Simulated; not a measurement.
# Quasiparticle gap of Sr2TaGaO6 (I4/m), part 2 of 2

Aim: the quasiparticle gap of Sr2TaGaO6 (I4/m), starting from LDA.

LDA, then G0W0 on it, plane waves, PAW. Known limits of the many-body steps: finite bands, screening cutoff and k mesh; no spin-orbit coupling in G0W0; d shells not analysed.

So far. Step 2 (Bands along the symmetry lines): Over mesh and path the gap is 3.980 eV, direct, at k = Γ. The pressure in this cell is -6 GPa; the cell is kept.

In doubt: masses and optical values from hybrid runs of this build are listed as unsure (in some of the runs), which bears on the screening that GW takes from such a start.

**3. The quasiparticle correction**

G0W0 replaces the xc potential by a self-energy built once from the orbitals of the start. Levels are corrected in the window of bands that the input names, at points of the mesh.

This step: G0W0 on LDA, plane waves, PAW.

File input.yaml:

```yaml
crystal:
  lattice:
    - [-2.787695, 2.787695, 3.94745]
    - [2.787695, -2.787695, 3.94745]
    - [2.787695, 2.787695, -3.94745]
  atoms:
    - { symbol: Sr, position: [0.75, 0.25, 0.5] }
    - { symbol: Sr, position: [0.25, 0.75, 0.5] }
    - { symbol: Ta, position: [0.5, 0.5, 0.0] }
    - { symbol: Ga, position: [0.0, 0.0, 0.0] }
    - { symbol: O, position: [0.2499, 0.2499, 0.0] }
    - { symbol: O, position: [0.7501, 0.7501, 0.0] }
    - { symbol: O, position: [0.2327, 0.2671, 0.4998] }
    - { symbol: O, position: [0.2671, 0.7673, 0.0344] }
    - { symbol: O, position: [0.7673, 0.7329, 0.5002] }
    - { symbol: O, position: [0.7329, 0.2327, 0.9656] }
kpoints:
  mp_grid: { grid: [4, 4, 4] }
hamiltonian:
  xc: lda
  pseudopotentials: { kind: paw, source: dft }
scf:
  occupations: { method: fixed }
gw:
  n_empty_bands: 2063
  ecut_chi: 380
  qp_bands: [v3, c3]
  qp_kpoints: band_edges
  screening: { model: contour_deformation }
```

Run with:

```
dft run input.yaml --threads 4 --pin off --max-ram 138240MiB --backend cuda --events-out ev --progress --plain --runs-dir out --devices 1 --max-vram 26GiB
```

Numbers of over 12 decimals in the logs are rounded to 6 here.

Output:

```text
GPUs: using 1 of 1 available (devices: 1).
[...]
GPU FFT provider: cuFFT
GPU libraries: cuBLAS 13.8.2, cuFFT 12.4.0, cuSOLVER 12.3.4
Crystal: 10 atoms, lattice volume = 122.706 Å³
Basis set: ecut = 1020 eV, 9185 PW (Γ)
Bands: 63, of which v1, the nominal top of the filled ones, is band 52 counted from 1 (51 counted from 0)
Symmetry: 8 space group operations
[...]
k-points: 14 of 64
[...]
GPU buffer pool allocated for 373248 grid points (all kernels)
[...]
SCF iter   1: F=—  HF=-35106.105582 eV  |F-HF|=—  |Δ(HF+E_count)|=         —  Δρ=8.40e-2  dr2=7.20e0  ethr=3.10e-3  ⟨swp⟩=5.6  Hψ=2888  notcnv=0  defer=108
[...]
SCF iter  10: F=-35103.947592 eV  HF=-35103.947592 eV  |F-HF|=1.30e-8  |Δ(HF+E_count)|=   5.89e-8  Δρ=6.69e-6  dr2=3.04e-8  ethr=9.62e-11  ⟨swp⟩=14.7  Hψ=4797  notcnv=0
SCF 1 converged in 10 iterations: F = -35103.947592 eV  dr2 = 3.04e-8
[...]
NSCF: frozen V_eff on 14 k-points
the band table was solved once the SCF had ended and its energy, with any forces and stress, was formed, with the checks that follow a solve (3725 applications of the Hamiltonian). They found nothing against the state; the energy, forces and stress were not computed again (output.eigenvalues in the input reference)
[...]
G₀W₀ screening: q 1/14
[... further progress lines ...]
[...]
SCF converged after 10 iterations
Free energy (F): -35103.947592 eV
[...]
Internal energy: -35103.947592 eV  (E = F + TS)
E sigma→0 (E₀):  -35103.947592 eV
Fermi energy:    10.537762 eV
[...]
--- Band table (eV; the first three rows and the last of 14) ---
  k-point 0: bands = [... 48 lower, 9.9733, 10.4547, 10.5378, 10.5378, 14.5155, 14.5155, 14.5448, 15.6182, ... 7 higher]
  k-point 1: bands = [... 48 lower, 9.6614, 9.9851, 9.9971, 10.5084, 14.5970, 15.1155, 15.1333, 16.4720, ... 7 higher]
  k-point 2: bands = [... 48 lower, 9.0988, 9.5856, 9.5887, 10.4733, 14.6978, 15.3279, 15.7327, 16.0594, ... 7 higher]
  k-point 13: bands = [... 48 lower, 9.0190, 9.6229, 9.6229, 10.4467, 14.7122, 15.6844, 15.7422, 15.7422, ... 7 higher]
--- G₀W₀: contour deformation, 7 samples at zero and on the imaginary axis and 1 off it, 64 q-points, 2063 empty bands' worth ---
  eigenvalues of the whole cell's RPA ε∞ on this k-mesh (on a slab, of 1 + 4πα/V) = 4.4236, 4.4236, 4.4399; static W/v taken at q = 0 is 0.225782
  gw.qp_kpoints: band_edges: 14 of 14 stored k-points solved, in 1 pass; an edge of the gap read off the rows below is read off those points alone
    ik  band        ε_KS         Σx   Σc(E_QP)       V_xc       Z   E_QP_lin       E_QP  E_QP is
     0    50     10.4547   -25.8847     3.9819   -20.8541  0.7490     9.3915     9.4061  root
     0    51     10.5378   -26.0761     3.9925   -21.0333  0.7487     9.4730     9.4874  root
     0    52     10.5378   -26.0761     3.9925   -21.0333  0.7487     9.4730     9.4874  root
     0    53     14.5155   -13.0887    -4.8686   -18.9065  0.8024    15.4732    15.4648  root
     0    54     14.5155   -13.0887    -4.8686   -18.9065  0.8024    15.4732    15.4648  root
     0    55     14.5448   -13.1259    -4.8848   -18.9614  0.8019    15.5041    15.4955  root
     1    50      9.9851   -25.6652     4.0233   -20.5772  0.7489     8.9044     8.9205  root
     1    51      9.9971   -25.6994     4.0254   -20.6097  0.7488     8.9168     8.9328  root
     1    52     10.5084   -26.0135     3.9963   -20.9663  0.7487     9.4429     9.4575  root
     1    53     14.5970   -13.0880    -5.0176   -19.0702  0.8015    15.5707    15.5616  root
     1    54     15.1155   -14.3789    -4.9625   -20.2910  0.7885    16.0745    16.0651  root
     1    55     15.1333   -14.3610    -4.9718   -20.2837  0.7882    16.0936    16.0841  root
     2    50      9.5856   -25.7976     3.9891   -20.7399  0.7503     8.5005     8.5171  root
     2    51      9.5887   -25.7883     3.9837   -20.7368  0.7503     8.5043     8.5209  root
     2    52     10.4733   -25.9328     3.9967   -20.8855  0.7487     9.4080     9.4227  root
     2    53     14.6978   -13.2087    -5.1723   -19.3586  0.7996    15.6852    15.6753  root
     2    54     15.3279   -14.7891    -5.0105   -20.8361  0.7980    16.3747    16.3644  root
     2    55     15.7327   -15.4314    -5.2172   -21.6242  0.7743    16.7198    16.7082  root
     3    50     10.1447   -25.6370     4.0043   -20.5765  0.7488     9.0731     9.0886  root
     3    51     10.1766   -25.6563     4.0056   -20.5943  0.7488     9.1048     9.1203  root
     3    52     10.3409   -25.8832     4.0310   -20.7932  0.7478     9.2667     9.2820  root
     3    53     14.7385   -13.4377    -4.9742   -19.3644  0.7983    15.7000    15.6910  root
     3    54     14.7916   -13.3529    -4.9345   -19.2408  0.7978    15.7539    15.7450  root
     3    55     14.8271   -13.3928    -4.9348   -19.2831  0.7970    15.7916    15.7826  root
     4    50      9.6439   -25.7076     4.0939   -20.5285  0.7486     8.5415     8.5588  root
     4    51      9.8162   -26.5094     3.9519   -21.4817  0.7540     8.7247     8.7404  root
     4    52     10.2591   -25.7439     4.0301   -20.6538  0.7480     9.1836     9.1992  root
     4    53     14.8541   -13.4563    -5.1083   -19.5337  0.7966    15.8329    15.8232  root
     4    54     15.3352   -14.5766    -5.0688   -20.6103  0.7851    16.3104    16.3001  root
     4    55     15.3917   -14.6144    -5.0981   -20.6758  0.7837    16.3653    16.3549  root
     5    50      9.5472   -25.4677     4.0946   -20.2970  0.7470     8.4536     8.4712  root
     5    51      9.8305   -26.6200     3.9462   -21.5958  0.7548     8.7370     8.7526  root
     5    52     10.2620   -25.7533     4.0300   -20.6635  0.7479     9.1867     9.2022  root
     5    53     14.8541   -13.4675    -5.0985   -19.5342  0.7966    15.8319    15.8223  root
     5    54     15.3097   -14.6082    -5.0756   -20.6457  0.7856    16.2819    16.2717  root
     5    55     15.3921   -14.5081    -5.0932   -20.5686  0.7842    16.3699    16.3594  root
     6    50      9.9806   -25.5928     4.1415   -20.3707  0.7458     8.8831     8.9000  root
     6    51     10.0997   -27.4710     3.8816   -22.5088  0.7587     9.0047     9.0191  root
     6    52     10.1258   -27.3527     3.8864   -22.3860  0.7582     9.0310     9.0455  root
     6    53     14.9091   -13.5496    -5.0784   -19.5866  0.7957    15.8771    15.8677  root
[...]
12    50      9.3742   -26.5229     3.9322   -21.5178  0.7543     8.2850     8.3013  root
    12    51      9.9986   -25.5192     4.0578   -20.3920  0.7476     8.9129     8.9293  root
    12    52     10.0199   -25.6282     4.0538   -20.5030  0.7481     8.9322     8.9486  root
    12    53     15.1286   -14.1108    -5.1053   -20.1820  0.7900    16.1046    16.0945  root
    12    54     15.1577   -14.0711    -5.1262   -20.1640  0.7895    16.1346    16.1244  root
    12    55     15.7367   -15.4560    -5.2158   -21.6465  0.7742    16.7230    16.7113  root
    13    50      9.6229   -25.8014     3.9854   -20.7490  0.7502     8.5394     8.5559  root
    13    51      9.6229   -25.8014     3.9854   -20.7490  0.7502     8.5394     8.5559  root
    13    52     10.4467   -25.9264     3.9884   -20.8883  0.7489     9.3824     9.3971  root
    13    53     14.7122   -13.2561    -5.1750   -19.4080  0.7992    15.6989    15.6891  root
    13    54     15.6844   -14.6029    -4.9946   -20.7050  0.8116    16.8021    16.7919  root
    13    55     15.7422   -15.4803    -5.2192   -21.6737  0.7739    16.7281    16.7164  root
```

The job ended after 8.5 min (1 × NVIDIA H100 80GB HBM3 (shared by 3 runs) with 4 threads of AMD EPYC 7R13 (Zen 3), shared host; peak memory 15 GiB; 16 min of CPU time).

This step gave:

| Property | Result |
| --- | --- |
| bands summed | 2115 |
| RPA ε∞ on this mesh (eigenvalues) | 4.424, 4.424, 4.440 |
| plane waves in the screening matrix | 2085 |
| q-points in the mesh | 64 |
| G0W0 gap over the corrected points | 5.977 eV |
| k of the valence top | 0, 0, 0 |
| k of the conduction bottom | 0, 0, 0 |
| starting gap on the mesh | 3.978 eV |
| Z at the valence top | 0.7487 |
| Z at the conduction bottom | 0.8024 |
| least direct G0W0 gap over the corrected points | 5.977 eV |

Over all 14 irreducible mesh points the G0W0 gap is 5.977 eV, direct, at k = Γ. The LDA gap of this run on the mesh is 3.978 eV. The two states that bound the G0W0 gap lie that far apart at the start, so the correction of the gap is 5.977 − 3.978 = +1.999 eV. The start of this run differs from the step before in mesh (6×6×6 and 4×4×4), files (soft_1 PAW and hard PAW) and plane-wave cutoff (420 eV and 1020 eV).

Labels follow the order of the start: v1 is the top filled band, c1 the lowest empty one; levels that stay degenerate share a row, the window can cut a multiplet, doubted levels are not marked in this list, bands outside the window were not corrected, and the list may be a part of the corrected levels. The levels before and after the correction (eV, zero at the valence-band top of each column):

```
           conduction bottom  valence top
Kohn-Sham               3.98         0.00
     G0W0               5.98         0.00
```

```
             level  occupation  energy (eV)
Kohn-Sham     Γ v3           2       -0.083
Kohn-Sham  Γ v2-v1           2        0.000
Kohn-Sham  Γ c1-c2           0        3.978
Kohn-Sham     Γ c3           0        4.007
     G0W0     Γ v3           2       -0.081
     G0W0  Γ v2-v1           2        0.000
     G0W0  Γ c1-c2           0        5.977
     G0W0     Γ c3           0        6.008
```

The parts of the quasiparticle energy for the two states that bound the G0W0 gap, in eV on the run's own scale (QP = start + Σx + Σc − Vxc, with Σc at the quasiparticle energy):

```
             edge  k  band   start       Σx      Σc      Vxc      Z      QP
      valence top  Γ    51  10.538  −26.076   3.993  −21.033  0.749   9.487
conduction bottom  Γ    53  14.515  −13.089  −4.869  −18.907  0.802  15.465
```

**4. Spin-orbit coupling in LDA**

This run has two-component orbitals with spin-orbit coupling.

This step: DFT, LDA with spin-orbit coupling, plane waves, PAW; PAW set soft_1.

input.yaml, as its differences from that of step 3:

```diff
@@ -17,13 +17,30 @@
 kpoints:
-  mp_grid: { grid: [4, 4, 4] }
+  mp_grid: { grid: [6, 6, 6] }
+  band_path:
+    path:
+      - [0.0, 0.0, 0.0]
+      - [0.0, 0.0, 0.5]
+      - [0.25, 0.25, 0.25]
+      - [0.0, 0.5, 0.0]
+      - [0.5, 0.5, -0.5]
+      - [0.37468013, 0.62531987, -0.37468013]
+      - [-0.37468013, 0.37468013, 0.37468013]
+      - [-0.24936026, 0.24936026, 0.5]
+    npoints: 1
 hamiltonian:
   xc: lda
-  pseudopotentials: { kind: paw, source: dft }
+  pseudopotentials: { kind: paw_fr, paw: { folder: soft_1 }, xc_functional: pbe }
 scf:
   occupations: { method: fixed }
-gw:
-  n_empty_bands: 2063
-  ecut_chi: 380
-  qp_bands: [v3, c3]
-  qp_kpoints: band_edges
-  screening: { model: contour_deformation }
+  n_extra_bands: 14
+magnetization:
+  noncollinear: true
+  spin_orbit: true
+output:
+  eigenvalues: true
+  forces: true
+  stress: true
+  write_density: true
+  write_potential: true
+  elf: true
+  volumetric_format: npy
```

Output:

```text
[...]
GPUs: using 1 of 1 available (devices: 1).
[...]
non-collinear run that drives no moment, with spin-orbit: no starting moment large enough to seed its density (crystal.atoms[].spin), no starting occupations that ask for one, no magnetisation constraint and no magnetic field, so the semilocal B_xc is pinned to zero
[...]
GPU FFT provider: cuFFT
GPU libraries: cuBLAS 13.8.2, cuFFT 12.4.0, cuSOLVER 12.3.4
Crystal: 10 atoms, lattice volume = 122.706 Å³
Basis set: ecut = 420 eV, 2421 PW (Γ)
Bands: 96, of which v1, the nominal top of the filled ones, is band 82 counted from 1 (81 counted from 0)
Symmetry: 8 space group operations + 8 with time reversal
[...]
k-points: 36 of 216
Projection manifold: j_resolved (fully-relativistic pseudo-atomic orbitals)
[...]
GPU buffer pool allocated for 64000 grid points (all kernels)
[...]
SCF iter   1: F=—  HF=-23648.752351 eV  |F-HF|=—  |Δ(HF+E_count)|=         —  Δρ=6.85e-2  dr2=4.13e0  dr2_m=0.00e0 (ungated)  ethr=3.10e-3  |M|=0.00e0 ∫|m|=0.00e0 μB  |m|>n=0.0e0 m-floor=0.0e0 τ_xc=0.0e0  β_m=0.30  ⟨swp⟩=7.0  Hψ=8120  notcnv=0  defer=350
[...]
spin=Noncollinear: Resta preconditioning applied to the charge; magnetization (m_x, m_y, m_z) channels mix plain (no charge-response kernel on spin).
[...]
site 7: m = (+0.0000, +0.0000, +0.0000) μB, |m| = 0.0000 μB  (R = 0.81 Å)
  site 8: m = (+0.0000, +0.0000, +0.0000) μB, |m| = 0.0000 μB  (R = 0.81 Å)
  site 9: m = (+0.0000, +0.0000, +0.0000) μB, |m| = 0.0000 μB  (R = 0.81 Å)
Free energy (F): -23647.438842 eV
[...]
Internal energy: -23647.438842 eV  (E = F + TS)
E sigma→0 (E₀):  -23647.438842 eV
Fermi energy:    9.630067 eV
[...]
--- Forces (eV/Å), atoms counted from 1 ---
  atom   1  Sr     0.00000000     0.00000000     0.00000000
  atom   2  Sr     0.00000000     0.00000000     0.00000000
  atom   3  Ta    -0.00000000     0.00000000     0.00000000
  atom   4  Ga    -0.00000000     0.00000000     0.00000000
  atom   5  O      0.00000000     0.00000000     0.08206255
  atom   6  O      0.00000000     0.00000000    -0.08206255
  atom   7  O      0.11536780     0.02450318     0.00000000
  atom   8  O     -0.02450318     0.11536780     0.00000000
  atom   9  O     -0.11536780    -0.02450318     0.00000000
  atom  10  O      0.02450318    -0.11536780    -0.00000000
  max |Σ_I F_I| component: 1.67e-17 eV/Å
--- Stress (GPa, compression-positive) ---
       -6.585839      -0.000000       0.000000
        0.000000      -6.585839       0.000000
        0.000000       0.000000      -6.343792
  P = ⅓ Tr σ = -6.5052 GPa (-65.052 kbar)
--- Band table (eV; the first three rows and the last of 36) ---
  k-point 0: bands = [... 78 lower, 9.6184, 9.6184, 9.6301, 9.6301, 13.5066, 13.5066, 13.5248, 13.5248, ... 10 higher]
  k-point 1: bands = [... 78 lower, 9.3435, 9.3435, 9.6107, 9.6107, 13.5964, 13.5964, 13.8165, 13.8165, ... 10 higher]
  k-point 2: bands = [... 78 lower, 8.8857, 8.8857, 9.5770, 9.5770, 13.7114, 13.7114, 14.3264, 14.3264, ... 10 higher]
  k-point 35: bands = [... 78 lower, 8.7375, 8.7375, 9.5322, 9.5322, 13.7835, 13.7835, 14.5387, 14.5387, ... 10 higher]
[key lines of the parts left out:]
SCF converged after 10 iterations
Magnetization: |M| = 0.0000 μB,  M = (+0.0000, +0.0000, +0.0000) μB
```

Run time: 8.8 s. Hardware: 1 × NVIDIA H100 80GB HBM3 (shared by 3 runs) with 4 threads; peak memory 1.4 GiB.

Numbers from this step:

```yaml
pressure: -6.505 GPa
gap: 3.876 eV
valence_top_at: Γ
conduction_bottom_at: Γ
least_direct_gap: 3.876 eV
```

Over mesh and listed points the gap is 3.876 eV, direct, at k = Γ. The pressure in this cell is -7 GPa; the cell is kept. LDA+SOC against LDA: 3.876 − 3.980 = −0.104 eV, with the same mesh, set of files (read in its fully relativistic form for the spin-orbit run) and cutoff, and both edges at the same k points. The spin-orbit run sees mesh and listed points alone, so its gap is an upper bound: the coupling can move an edge off these points, and the change over the zone, its sign included where it is small, is not known.

**5. Side by side**

Each gap is the least one over the points named; times are wall times on shared hosts, not benchmarks. A G0W0 time includes the run's own self-consistent start. Runs with listed points see these and the mesh alone, so an edge that moves elsewhere is missed. Rows marked * are further runs, not shown as steps, whose inputs differ from the G0W0 step on the same start in the columns given; solver thresholds can differ too.

```
    level   mesh       files, cutoff  bands summed, screening                          points  gap (eV)  valence top  conduction bottom  least direct gap (eV)     time
      LDA  6×6×6  soft_1 PAW, 420 eV                        -                   mesh and path     3.980            Γ                  Γ                  3.980     11 s
  LDA+SOC  6×6×6  soft_1 PAW, 420 eV                        -          mesh and listed points     3.876            Γ                  Γ                  3.876    8.8 s
G0W0@LDA*  4×4×4   hard PAW, 1020 eV              373, 110 eV  all 14 irreducible mesh points     5.751            Γ                  Γ                  5.751     53 s
G0W0@LDA*  4×4×4   hard PAW, 1020 eV              781, 190 eV  all 14 irreducible mesh points     5.855            Γ                  Γ                  5.855     84 s
G0W0@LDA*  4×4×4   hard PAW, 1020 eV             1288, 270 eV  all 14 irreducible mesh points     5.924            Γ                  Γ                  5.924  3.2 min
 G0W0@LDA  4×4×4   hard PAW, 1020 eV             2115, 380 eV  all 14 irreducible mesh points     5.977            Γ                  Γ                  5.977  8.5 min
G0W0@LDA*  6×6×6   hard PAW, 1020 eV              373, 110 eV  all 36 irreducible mesh points     5.751            Γ                  Γ                  5.751  7.2 min
```

**6. Outcome**

* LDA gap over mesh and path: 3.980 eV, direct, at k = Γ
* G0W0@LDA gap over all 14 irreducible mesh points: 5.977 eV, direct, at k = Γ
* LDA+SOC gap over mesh and listed points: 3.876 eV
* GW settings: 4×4×4 mesh, 2063 empty bands, screening to 380 eV, hard PAW files
* known limits: finite bands, screening cutoff and k mesh; no spin-orbit coupling in G0W0; d shells not analysed

What this shows: Over all 14 irreducible mesh points the G0W0 gap is 5.977 eV, direct, at k = Γ. The LDA gap of this run on the mesh is 3.978 eV. The two states that bound the G0W0 gap lie that far apart at the start, so the correction of the gap is 5.977 − 3.978 = +1.999 eV. The valence state moves by 9.487 − 10.538 = −1.051 eV and the conduction state by 15.465 − 14.515 = +0.950 eV, on the run's own scale; with 373 bands the edge states move by −0.433 and +1.340 eV, so the split between the edges depends on the bands and cutoff. Both edges that LDA shows over mesh and path lie at k points where levels were corrected. Levels at other points were not corrected, so a lower G0W0 gap elsewhere in the zone is not ruled out. From 373 bands and 110 eV to 2115 bands and 380 eV the gap moves by 5.977 − 5.751 = +0.226 eV (rung by rung 5.751, 5.855, 5.924, 5.977 eV); bands and screening cutoff rise together, so their parts are not told apart. A line in one over the bands through the two highest rungs gives 5.977 + (5.977 − 5.924) × 1288 / (2115 − 1288) = 6.060 eV, and through the pair below 5.924 + (5.924 − 5.855) × 781 / (1288 − 781) = 6.030 eV. From the gaps as printed the two differ by 0.030 eV, at the edge of the 0.030 eV asked, so no limit is taken and it is not known. With the 6×6×6 mesh in place of the 4×4×4 mesh and all else as in the G0W0@LDA row with 373 bands, the gap differs by 5.751 − 5.751 = +0.000 eV, and that of the start by 3.978 − 3.978 = +0.000 eV. G0W0 on other starts in this series, not shown as steps and not all at these settings: 6.407 eV on HSE06 (4×4×4, hard PAW, 781 bands, 190 eV) and 6.622 eV on PBE0 (4×4×4, hard PAW, 781 bands, 190 eV). LDA+SOC against LDA: 3.876 − 3.980 = −0.104 eV, with the same mesh, set of files (read in its fully relativistic form for the spin-orbit run) and cutoff, and both edges at the same k points. The spin-orbit run sees mesh and listed points alone, so its gap is an upper bound: the coupling can move an edge off these points, and the change over the zone, its sign included where it is small, is not known. What spin-orbit coupling does to the G0W0 levels was not computed, so no sum with the G0W0 gap is formed. The G0W0 runs are scalar-relativistic. One-shot GW is known to converge slowly in bands for compounds with shallow d shells. The cell holds Ga; the filling of the d shell and its place against the gap were not analysed here. G0W0 is shown with one set of atomic data (hard PAW), so the error from the files is not known here.

[Paths, hosts, dates, memory and timing lines, banners, echoed tables and standing remarks are left out of the program output.]

[Logs are printed without paths, hosts, clocks, repeated set-up lines and the standing remarks that a program may print on its own settings, such as how far it seeks lower states.]

[Runs of the session that timed out or met a known fault of the program may be left out.]

[Cells called generated may have been cut or substituted from an entry of the Crystallography Open Database or the Materials Project.]

[Hosts, paths, dates, database ids (printed as entryN), source tags and the programs' standing remarks are cut or masked in the printed files.]

[Where an RPA ε∞ is given, it is that of the G0W0 mesh and is not shown converged in it. Names of k-points follow the symmetry that the program found, which can be lower than the space group named. Band edges on a path are those of the sampled points; other points can move an edge, and change direct to indirect where valleys lie close.]

[Hybrid gaps are those of their k-mesh and are not shown converged in it.]
